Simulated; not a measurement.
## TiC (Fm-3m): stress along the axis against strain, fitted and tested on a withheld row

The database entry behind the starting cell differs from later determinations by our own check (0.1 to 0.3 % short, probably kX units), so it need not match the best structure at ambient conditions.

System: TiC (Fm-3m), 1 C and 1 Ti in the cell. From the study “TiC (Fm-3m) under uniaxial strain along [001]”.

Method: DFT LDA, scalar-relativistic, plane waves, PAW; PAW set soft_1. Settings shared by all rows: cutoff 420 eV. The PAW files were made for PBE; the program adapts parts of them to the functional of the run, but their partial waves stay those of PBE, an approximation that was not tested in this session. Only the zone centre was solved, so an instability at another wavevector cannot show here.

Stress is positive in compression; energies are extrapolated to zero smearing, and E0 is that at rest; the edges not held and the atoms are relaxed in each cell; all runs use 16×16×16 k points and Methfessel-Paxton smearing of 0.2 eV.

Results; the value marked ? is withheld:

```csv
strain (%),stress along the axis (GPa)
-4,26.74
-3,18.99
-2,?
-1,5.66
0,-0.01
1,-5.10
2,-9.70
3,-13.84
4,-17.53
```

Fit the rows given and predict the stress along the axis at strain = -2 %.

**Law.** Hooke's law makes the stress proportional to the strain at first, and higher-order elasticity bends the line, so a cubic is fitted; stress is positive in compression. In symbols, σ = c0 + c1 x + c2 x² + c3 x³, x in %, with stress along the axis in GPa.

**Fit.** Least squares on 8 rows gives c0 = -0.011144, c1 = -5.3834, c2 = 0.28824 and c3 = -0.0094569.

```csv
strain (%),computed,fit,computed − fit
-4,26.74,26.740,0.000
-3,18.99,18.989,0.001
-1,5.66,5.670,-0.010
0,-0.01,-0.011,0.001
1,-5.10,-5.116,0.016
2,-9.70,-9.701,0.001
3,-13.84,-13.823,-0.017
4,-17.53,-17.538,0.008
```

The slope at zero strain gives a Young’s modulus of −100 c1 = 538 GPa along [001].

**Prediction.** At strain = -2 % the law predicts 11.984 GPa. The computed value is 11.98 GPa, within one unit of its last digit of the prediction. The row lies between fitted rows, so this is an interpolation. The miss is of the size of the rounding of the printed values.

Measured cost of this study's runs, whether or not they are used above (LDA, TiC, 2 atoms, cutoff 420 eV), all on 4 threads of AMD EPYC (Zen 3), shared host:

| run | k-mesh | runs | wall time |
| --- | --- | --- | --- |
| cell relaxation | 8×8×8 | 1 | 3 s |
| cell relaxation | 16×16×16 | 10 | 4 to 21 s each |
| DFPT phonons | 16×16×16 | 9 | 15 to 36 s each |

[Logs are printed without paths, hosts, clocks, repeated set-up lines and the standing remarks that a program may print on its own settings, such as how far it seeks lower states.]

[Hosts, paths, dates, database ids (printed as entryN), source tags and the programs' standing remarks are cut or masked in the printed files.]
